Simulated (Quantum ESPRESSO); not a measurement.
# TiSe2 (P-3m1): phonons by level of theory, part 4 of 4

Wanted: the same phonon run on TiSe2 (P-3m1) at several levels.

Quantum ESPRESSO 7.5; DFT LDA, scalar-relativistic, plane waves, GBRV ultrasoft pseudopotentials.

So far, frequency from linear response (cm⁻¹): step 11 (a frozen mode, PBE, GBRV ultrasoft) 286; step 12 (mode 4) 133.

## (13) Relaxation, PBEsol, GBRV ultrasoft

The potential files change with the level, under the same file names as before.

This step: DFT PBEsol, scalar-relativistic, plane waves, GBRV ultrasoft pseudopotentials (Quantum ESPRESSO 7.5).

relax.in reads:

```
 &control
    calculation='vc-relax',
    prefix='x',
    outdir='./tmp',
    pseudo_dir='./pseudo',
    tprnfor=.true.,
    tstress=.true.,
    forc_conv_thr=2.0d-05,
    etot_conv_thr=1.0d-07,
    nstep=40,
 /
 &system
    ibrav=4,
    celldm(1)=6.50342641,
    celldm(3)=1.67895377,
    nat=3,
    ntyp=2,
    ecutwfc=48,
    ecutrho=288.0,
    occupations='smearing',
    smearing='mv',
    degauss=0.02,
 /
 &electrons
    conv_thr=1.0d-11,
    mixing_beta=0.7,
    electron_maxstep=100,
 /
 &ions
 /
 &cell
    press_conv_thr=0.2,
 /
ATOMIC_SPECIES
 Ti     47.8670  Ti.upf
 Se     78.9710  Se.upf
ATOMIC_POSITIONS crystal
 Ti     0.000000000   0.000000000   0.000000000
 Se     0.333333333   0.666666667   0.265893184
 Se     0.666666667   0.333333333   0.734106816
K_POINTS automatic
 9 9 4 0 0 0
```

Started as:

```bash
> OMP_NUM_THREADS=1 mpirun -n 4 pw.x -nk 4 -in relax.in > relax.out
```

Output:

```text
[banners, grids, parts of the stress and lines that vanish by symmetry left out]
[banner, memory and clock lines left out]
Program PWSCF v.7.5

[...]
kinetic-energy cutoff     =      48.0000  Ry
     charge density cutoff     =     288.0000  Ry
     scf convergence threshold =      1.0E-11
[...]
energy convergence thresh.=      1.0E-07
     force convergence thresh. =      2.0E-05
     press convergence thresh. =      2.0E-01
     Exchange-correlation= SLA  PW   PSX  PSC
                           (   1   4  10   8   0   0   0)
[...]
12 Sym. Ops., with inversion, found
[...]
number of k points=    43  Marzari-Vanderbilt smearing, width (Ry)=  0.0200
[...]
c_bands:  2 eigenvalues not converged
[...]
End of self-consistent calculation
[...]
the Fermi energy is     9.0453 ev
[...]
press convergence thresh. =      2.0E-01
     Exchange-correlation= SLA  PW   PSX  PSC
                           (   1   4  10   8   0   0   0)
[...]
12 Sym. Ops., with inversion, found
[...]
number of k points=    43  Marzari-Vanderbilt smearing, width (Ry)=  0.0200
[...]
c_bands:  1 eigenvalues not converged
[...]
End of self-consistent calculation
[...]
the Fermi energy is     8.4310 ev
!    total energy              =    -206.00583190 Ry
[...]
convergence has been achieved in  13 iterations
[...]
atom    1 type  1   force =    -0.00000000    0.00000000    0.00000000
     atom    2 type  2   force =     0.00000000    0.00000000    0.00000563
     atom    3 type  2   force =    -0.00000000   -0.00000000   -0.00000563
     Total force =     0.000008     Total SCF correction =     0.000000
[...]
total   stress  (Ry/bohr**3)                   (kbar)     P=        0.01
[...]
XML data file, charge density, pseudopotentials, collected wavefunctions
```

Wall time 1.8 min (4 MPI ranks of Arm Neoverse V2, shared host).

Relaxation path:

| step | energy less that of the first step (eV) | largest force (eV/Å) | pressure (GPa) | volume (Å³) |
| --- | --- | --- | --- | --- |
| 1 | 0.0000 | 0.1810 | 2.69 | 59.27 |
| 2 | -0.0103 | 0.0105 | 1.11 | 60.08 |
| 3 | -0.0127 | 0.1074 | 0.20 | 60.67 |
| 4 | -0.0134 | 0.1132 | -0.01 | 60.89 |
| 5 | -0.0140 | 0.1040 | -0.08 | 61.04 |
| 6 | -0.0148 | 0.0832 | -0.11 | 61.22 |
| 7 | -0.0155 | 0.0480 | -0.11 | 61.44 |
| 8 | -0.0160 | 0.0017 | -0.05 | 61.72 |
| 9 | -0.0162 | 0.0109 | -0.02 | 61.78 |
| 10 | -0.0163 | 0.0153 | 0.01 | 61.82 |
| 11 | -0.0165 | 0.0114 | 0.03 | 61.86 |
| 12 | -0.0165 | 0.0041 | 0.02 | 61.86 |
| 13 | -0.0165 | 0.0010 | 0.01 | 61.86 |
| 14 | -0.0165 | 0.0000 | 0.00 | 61.86 |
| 15 | -0.0166 | 0.0001 | 0.00 | 61.86 |

```
conventional cell, symmetrised  before  after  change
                         a (Å)   3.441  3.476  +1.0 %
                         b (Å)   3.441  3.476  +1.0 %
                         c (Å)   5.778  5.911  +2.3 %
              volume (Å³/atom)   19.76  20.62  +4.4 %
```

The atoms that moved most (Å, as changes of fractional coordinates times the final cell):

| atom | dx | dy | dz | length |
| --- | --- | --- | --- | --- |
| Se2 | 0.000 | 0.000 | -0.027 | 0.027 |
| Se3 | 0.000 | 0.000 | 0.027 | 0.027 |

Final coordinates:

```
CELL_PARAMETERS angstrom
3.47617 0.00000 0.00000
-1.73808 3.01045 0.00000
0.00000 0.00000 5.91080
ATOMIC_POSITIONS crystal
Ti 0.00000 0.00000 0.00000
Se 0.33333 0.66667 0.26128
Se 0.66667 0.33333 0.73872
```

This step gave:

- volume per atom: 20.62 Å³
- pressure: 0.001 GPa

The volume changes by +4.4 % from the cell with which this run began.

## (14) Self-consistent run for the response, PBEsol, GBRV ultrasoft

scf.in reads:

```
 &control
    calculation='scf',
    prefix='x',
    outdir='./tmp',
    pseudo_dir='./pseudo',
    tprnfor=.true.,
    tstress=.true.,
 /
 &system
    ibrav=4,
    celldm(1)=6.56900266,
    celldm(3)=1.70037842,
    nat=3,
    ntyp=2,
    ecutwfc=40.0,
    ecutrho=240.0,
    occupations='smearing',
    smearing='mv',
    degauss=0.02,
 /
 &electrons
    conv_thr=1.0d-12,
    mixing_beta=0.7,
    electron_maxstep=100,
 /
ATOMIC_SPECIES
 Ti     47.8670  Ti.upf
 Se     78.9710  Se.upf
ATOMIC_POSITIONS crystal
 Ti     0.000000000   0.000000000   0.000000000
 Se     0.333333333   0.666666667   0.261280730
 Se     0.666666667   0.333333333   0.738719270
K_POINTS automatic
 9 9 4 0 0 0
```

Started as:

```bash
> OMP_NUM_THREADS=1 mpirun -n 4 pw.x -nk 4 -in scf.in > scf.out
```

Output:

```text
[banners, grids, parts of the stress and lines that vanish by symmetry left out]
[banner, memory and clock lines left out]
Program PWSCF v.7.5

[...]
kinetic-energy cutoff     =      40.0000  Ry
     charge density cutoff     =     240.0000  Ry
     scf convergence threshold =      1.0E-12
[...]
Exchange-correlation= SLA  PW   PSX  PSC
                           (   1   4  10   8   0   0   0)
[...]
12 Sym. Ops., with inversion, found
[...]
number of k points=    43  Marzari-Vanderbilt smearing, width (Ry)=  0.0200
[...]
End of self-consistent calculation
[...]
the Fermi energy is     8.4312 ev
!    total energy              =    -206.00567327 Ry
[...]
convergence has been achieved in  14 iterations
[...]
atom    1 type  1   force =     0.00000000    0.00000000    0.00000000
     atom    2 type  2   force =    -0.00000000   -0.00000000    0.00003714
     atom    3 type  2   force =     0.00000000    0.00000000   -0.00003714
     Total force =     0.000053     Total SCF correction =     0.000001
[...]
total   stress  (Ry/bohr**3)                   (kbar)     P=       -0.30
[...]
XML data file, charge density, pseudopotentials, collected wavefunctions
```

Wall time 11 s (4 MPI ranks); 44 s of CPU time.

Read from the output:

```yaml
pressure: -0.03 GPa
```

## (15) Zone-centre response, PBEsol, GBRV ultrasoft

It starts from a fresh copy of the ground state of step 14.

ph.in reads:

```
phonons
 &inputph
    prefix='x',
    outdir='./tmp',
    fildyn='g.dyn',
    tr2_ph=1.0d-18,
    alpha_mix(1)=0.4,
    nmix_ph=8,
 /
0.000000000000 0.000000000000 0.000000000000
```

Started as:

```bash
> OMP_NUM_THREADS=1 mpirun -n 4 ph.x -nk 4 -in ph.in > ph.out
```

Output:

```text
[banners, grids, parts of the stress and lines that vanish by symmetry left out]
[banner, memory and clock lines left out]
Program PHONON v.7.5

[...]
Exchange-correlation= PBESOL
                           (   1   4  10   8   0   0   0)
[...]
kinetic-energy cut-off    =      40.0000  Ry
     charge density cut-off    =     240.0000  Ry
     convergence threshold     =      1.0E-18
[...]
Exchange-correlation= PBESOL
                           (   1   4  10   8   0   0   0)
[...]
q = (   0.0000000   0.0000000   0.0000000 )
     13 Sym.Ops. (with q -> -q+G )
     G cutoff =  262.3315  (  26179 G-vectors)     FFT grid: ( 36, 36, 60)
     G cutoff =  174.8876  (  14247 G-vectors)  smooth grid: ( 27, 27, 45)
     number of k points=    43  Marzari-Vanderbilt smearing, width (Ry)=  0.0200
[...]
Mode symmetry, D_3d (-3m)  point group:
[...]
Representation #   1 mode #   1
[...]
End of self-consistent calculation
[...]
Convergence has been achieved
     Representation #   6 modes #   8   9
[...]
End of self-consistent calculation
     Convergence has been achieved
[...]
q = (    0.000000000   0.000000000   0.000000000 )
[...]
freq (    1) =      -0.306959 [THz] =     -10.239061 [cm-1]
     freq (    2) =      -0.306959 [THz] =     -10.239061 [cm-1]
     freq (    3) =      -0.264156 [THz] =      -8.811283 [cm-1]
     freq (    4) =       4.196158 [THz] =     139.968780 [cm-1]
     freq (    5) =       4.196158 [THz] =     139.968780 [cm-1]
     freq (    6) =       5.397327 [THz] =     180.035465 [cm-1]
     freq (    7) =       5.397327 [THz] =     180.035465 [cm-1]
     freq (    8) =       5.971013 [THz] =     199.171562 [cm-1]
     freq (    9) =       9.439476 [THz] =     314.867015 [cm-1]
[...]
Mode symmetry, D_3d (-3m)  point group:
     freq (   1-   2) =        -10.2  [cm-1]   --> E_u  L_3'       I
     freq (   3-   3) =         -8.8  [cm-1]   --> A_2u L_2'       I
     freq (   4-   5) =        140.0  [cm-1]   --> E_g  L_3        R
     freq (   6-   7) =        180.0  [cm-1]   --> E_u  L_3'       I
     freq (   8-   8) =        199.2  [cm-1]   --> A_1g L_1        R
     freq (   9-   9) =        314.9  [cm-1]   --> A_2u L_2'       I
```

The job ended after 3.5 min (4 MPI ranks; 14 min of CPU time).

This step gave:

- largest acoustic frequency at the zone centre before the sum rule: -10.24 cm⁻¹
- highest optical zone-centre mode (no LO-TO term): 314.9 cm⁻¹
- lowest optical zone-centre mode: 140.0 cm⁻¹

The acoustic modes at Γ come out as far as 10.2 cm⁻¹ from zero, where they should vanish, a sizeable error of basis and grid or of the response kernel of this functional.

## (16) Modes with the sum rule, PBEsol, GBRV ultrasoft

dynmat.in reads:

```
 &input
    fildyn='g.dyn',
    asr='crystal',
    fileig='dynmat.eig',
 /
```

Started as:

```bash
> dynmat.x -in dynmat.in > dynmat.out
```

Output:

```text
[banners, grids, parts of the stress and lines that vanish by symmetry left out]
[banner, memory and clock lines left out]
Program DYNMAT v.7.5

     Reading Dynamical Matrix from file g.dyn
     ...Force constants read
     ...epsilon and Z* not read (not found on file)
     Acoustic Sum Rule: || Z*(ASR) - Z*(orig)|| =    0.000000E+00
     Acoustic Sum Rule: ||dyn(ASR) - dyn(orig)||=    1.928579E-03
     A direction for q was not specified:TO-LO splitting will be absent

     Polarizability (A^3 units)
     multiply by 1.000000 for Clausius-Mossotti correction
         0.000000    0.000000    0.000000
         0.000000    0.000000    0.000000
         0.000000    0.000000    0.000000

     IR activities are in (D/A)^2/amu units

# mode   [cm-1]    [THz]      IR
    1     -0.00   -0.0000    0.0000
    2      0.00    0.0000    0.0000
[...]
8    199.17    5.9710    0.0000
    9    314.98    9.4429    0.0000

[end of the log left out, with the tail of the file of modes that dynmat.x writes under the same name]
```

Run time: 0.47 s. Hardware: 1 thread.

This step gave:

| Item | Value |
| --- | --- |
| highest optical zone-centre mode (no LO-TO term) | 315.0 cm⁻¹ |

Unit eigenvectors of the mass-weighted matrix after the sum rule; no LO-TO term. The modes at Γ (shares of kinetic energy by element, %):

```csv
mode,frequency (cm⁻¹),symmetry,Ti %,Se %
1,0.0,acoustic,23,77
2,0.0,acoustic,23,77
3,0.0,acoustic,23,77
4,140.0,Eg,0,100
5,140.0,Eg,0,100
6,180.2,Eu,77,23
7,180.2,Eu,77,23
8,199.2,A1g,0,100
9,315.0,A2u,77,23
```

With PBEsol and GBRV ultrasoft the highest optical mode lies at 315 cm⁻¹, -2.8 % from the first level, in a cell 4.4 % larger.

## (17) A frozen mode, PBEsol, GBRV ultrasoft

The atoms are moved along one mode, by 0.015 Å at most in any Cartesian component, and the restoring forces give its frequency without the response code: a check of the response kernel of this functional.

frozen.in reads:

```
 &control
    calculation='scf',
    prefix='x',
    outdir='./tmp',
    pseudo_dir='./pseudo',
    tprnfor=.true.,
 /
 &system
    ibrav=4,
    celldm(1)=6.56900266,
    celldm(3)=1.70037842,
    nat=3,
    ntyp=2,
    ecutwfc=40.0,
    ecutrho=240.0,
    occupations='smearing',
    smearing='mv',
    degauss=0.02,
 /
 &electrons
    conv_thr=1.0d-11,
    mixing_beta=0.7,
    electron_maxstep=100,
 /
ATOMIC_SPECIES
 Ti     47.8670  Ti.upf
 Se     78.9710  Se.upf
ATOMIC_POSITIONS crystal
 Ti     0.000000000   0.000000000   0.002537728
 Se     0.333333333   0.666666667   0.260511636
 Se     0.666666667   0.333333333   0.737950175
K_POINTS automatic
 9 9 4 0 0 0
```

Started as:

```bash
> OMP_NUM_THREADS=1 mpirun -n 4 pw.x -nk 4 -in frozen.in > frozen.out
```

Output:

```text
[banners, grids, parts of the stress and lines that vanish by symmetry left out]
[banner, memory and clock lines left out]
Program PWSCF v.7.5

[...]
kinetic-energy cutoff     =      40.0000  Ry
     charge density cutoff     =     240.0000  Ry
     scf convergence threshold =      1.0E-11
[...]
Exchange-correlation= SLA  PW   PSX  PSC
                           (   1   4  10   8   0   0   0)
[...]
6 Sym. Ops. (no inversion) found
[...]
number of k points=    43  Marzari-Vanderbilt smearing, width (Ry)=  0.0200
[...]
End of self-consistent calculation
[...]
the Fermi energy is     8.4321 ev
!    total energy              =    -206.00548467 Ry
[...]
convergence has been achieved in  14 iterations
[...]
atom    1 type  1   force =     0.00000000    0.00000000   -0.01020905
     atom    2 type  2   force =     0.00000000   -0.00000000    0.00518304
     atom    3 type  2   force =     0.00000000    0.00000000    0.00502601
     Total force =     0.012504     Total SCF correction =     0.000003

     XML data file, charge density, pseudopotentials, collected wavefunctions
```

Wall time 10 s (4 MPI ranks).

Read from the output:

| Quantity | Value |
| --- | --- |
| frequency from the forces | 315.3 cm⁻¹ |
| frequency from linear response | 315 cm⁻¹ |

The forces give 315.3 cm⁻¹ against 315.0 cm⁻¹ from linear response after the sum rule.

## (18) A frozen mode, PBEsol, GBRV ultrasoft

The atoms are moved along one mode, by 0.015 Å at most in any Cartesian component, and the restoring forces give its frequency without the response code: a check of the response kernel of this functional.

Edit frozen.in of step 17 so:

```diff
@@ -28,5 +28,5 @@
 ATOMIC_POSITIONS crystal
- Ti     0.000000000   0.000000000   0.002537728
- Se     0.333333333   0.666666667   0.260511636
- Se     0.666666667   0.333333333   0.737950175
+ Ti     0.000000000   0.000000000   0.000000000
+ Se     0.336504199   0.671649313   0.261280730
+ Se     0.663495801   0.328350687   0.738719270
 K_POINTS automatic
```

Output:

```text
[banners, grids, parts of the stress and lines that vanish by symmetry left out]
[banner, memory and clock lines left out]
Program PWSCF v.7.5

[...]
kinetic-energy cutoff     =      40.0000  Ry
     charge density cutoff     =     240.0000  Ry
     scf convergence threshold =      1.0E-11
[...]
Exchange-correlation= SLA  PW   PSX  PSC
                           (   1   4  10   8   0   0   0)
[...]
2 Sym. Ops., with inversion, found
[...]
number of k points=   163  Marzari-Vanderbilt smearing, width (Ry)=  0.0200
[...]
c_bands:  1 eigenvalues not converged
[...]
End of self-consistent calculation
[...]
the Fermi energy is     8.4313 ev
!    total energy              =    -206.00557756 Ry
[...]
convergence has been achieved in  13 iterations
[...]
atom    1 type  1   force =     0.00000000    0.00000000    0.00000000
     atom    2 type  2   force =    -0.00053570   -0.00327964    0.00011087
     atom    3 type  2   force =     0.00053570    0.00327964   -0.00011087
     Total force =     0.004702     Total SCF correction =     0.000004

     XML data file, charge density, pseudopotentials, collected wavefunctions
```

Elapsed: 33 s, on 4 MPI ranks; 2.2 min of CPU time.

Read from the output:

```
frequency from the forces      : 139.2 cm⁻¹
frequency from linear response : 140 cm⁻¹
```

The forces give 139.2 cm⁻¹ against 140.0 cm⁻¹ from linear response after the sum rule.

## (19) The ladder

Crystal sum rule. Levels:

```
functional      potentials  ecutwfc (Ry)  k mesh  volume (Å³/atom)  pressure (GPa)  gap (eV)  optical mode 1 (cm⁻¹)  optical mode 2 (cm⁻¹)  optical mode 3 (cm⁻¹)  optical mode 4 (cm⁻¹)  optical mode 5 (cm⁻¹)  optical mode 6 (cm⁻¹)  mean ε∞  CPU time (s)
       LDA  GBRV ultrasoft            40   9x9x4             19.75           -0.04         0                  144.1                  144.1                  193.9                  193.9                  205.7                    324        –         863.9
       PBE  GBRV ultrasoft            40   9x9x4             24.44           -0.01         0                  133.1                  133.1                  142.1                  142.1                    188                  285.5        –          1092
    PBEsol  GBRV ultrasoft            40   9x9x4             20.62           -0.03         0                    140                    140                  180.2                  180.2                  199.2                    315        –         893.6
```

## (20) Outcome

```yaml
space_group_after_relaxation: P-3m1
volume_per_atom: 19.8 Å³
highest_optical_zone_centre_mode_no_lo_to_term: 324.0 cm⁻¹
lowest_optical_zone_centre_mode: 144.1 cm⁻¹
imaginary_optical_modes_at_the_zone_centre_first_level_no_q_mesh_in_this_session: none
highest_listed_optical_mode_lda_with_gbrv_ultrasoft: 324.0 cm⁻¹
highest_listed_optical_mode_pbe_with_gbrv_ultrasoft: 285.5 cm⁻¹
highest_listed_optical_mode_pbesol_with_gbrv_ultrasoft: 315.0 cm⁻¹
```

**Reading.** Counted from their means, the levels span 21.7 % in volume and 12.5 % in the highest listed mode. Levels with a larger cell give a softer mode. At the LDA level the optical modes of TiSe2 (P-3m1) at the zone centre run from 144 to 324 cm⁻¹. Of the 6 optical modes, 3 are Raman active alone and 3 are infrared active alone; inversion symmetry keeps the two sets apart. These are harmonic frequencies at zero temperature: anharmonic shifts and linewidths and thermal expansion are left out. In a metal the frequencies hang on the k mesh and the smearing, most of all near Kohn anomalies.

[Host names and launcher messages were left out of these logs when they were recorded.]

[Logs are printed without paths, hosts, clocks, repeated set-up lines and the standing remarks that a program may print on its own settings, such as how far it seeks lower states.]

[Hosts, paths, dates, database ids (printed as entryN), source tags and the programs' standing remarks are cut or masked in the printed files.]
